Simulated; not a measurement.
## CsH: electronic free energy of the static lattice less the lowest against volume, fitted and tested on a withheld row

The database entry behind the starting cell differs from later determinations by our own check (0.1 to 0.3 % short, probably kX units), so it need not match the best structure at ambient conditions.

System: CsH, 1 Cs and 1 H in the cell, space group Fm-3m. From the study “CsH: band edges against volume”.

Method: DFT PBEsol, scalar-relativistic, plane waves, PAW. Settings shared by all rows: cutoff 420 eV, 8×8×8 k-mesh, Gaussian occupations, smearing width 0.02 eV. A parabola through the 4 points from -0.8 to 0.5 GPa with the conduction minimum at L gives a gap of 2.07 eV and a slope of -150 meV/GPa at zero pressure. Semilocal functionals usually give gaps that are too small, and light masses that are too light along with them. Spin–orbit coupling is left out, which can shift and split bands of the heavier elements.

Each row is one run; the cell is scaled evenly and the fractional positions agree within 0.0002.

Results; the value marked ? is withheld (times on 4 threads of Arm Neoverse V2, shared host):

| volume (Å³/atom) | electronic free energy of the static lattice less the lowest (meV/atom) | time |
| --- | --- | --- |
| 27.541 | 11.16 | 0.42 s |
| 29.161 | 2.22 | 0.42 s |
| 30.457 | 0.00 | 0.44 s |
| 31.429 | 0.70 | 0.44 s |
| 32.401 | ? | 0.54 s |
| 33.373 | 6.98 | 0.54 s |
| 34.345 | 12.11 | 0.48 s |

Fit the rows given and predict the electronic free energy of the static lattice less the lowest at volume = 32.401 Å³/atom.

**Law.** Energy against volume follows the Birch–Murnaghan form, which is a polynomial in the Eulerian strain: third order, a cubic in t = (V/31.429)^(−2/3) − 1. In symbols, E = c0 + c1 t + c2 t² + c3 t³, with electronic free energy of the static lattice less the lowest in meV/atom.

**Fit.** Least squares on 6 rows gives c0 = 0.70099, c1 = -77.1884, c2 = 2099.48 and c3 = -278.901.

| volume (Å³/atom) | t | computed | fit | computed − fit |
| --- | --- | --- | --- | --- |
| 27.541 | 0.092028 | 11.16 | 11.161 | -0.001 |
| 29.161 | 0.0512 | 2.22 | 2.215 | 0.005 |
| 30.457 | 0.021164 | 0.00 | 0.005 | -0.005 |
| 31.429 | 0 | 0.70 | 0.701 | -0.001 |
| 33.373 | -0.039221 | 6.98 | 6.975 | 0.005 |
| 34.345 | -0.057435 | 12.11 | 12.113 | -0.003 |

The slope vanishes at t = 0.01845, so the minimum lies at V = 31.429 × (1 + t)^(−3/2) = 30.58 Å³/atom. There B = V d²E/dV² = (4/9)(1 + t)² (d²E/dt²) / V = 10.1 GPa.

**Prediction.** At volume = 32.401 Å³/atom, t = -0.020101, so the law predicts 3.103 meV/atom. The computed value is 3.10 meV/atom, within one unit of its last digit of the prediction. The row lies between fitted rows, so this is an interpolation. The miss is of the size of the rounding of the printed values.

[Hosts, paths, dates, database ids (printed as entryN), source tags and the programs' standing remarks are cut or masked in the printed files.]
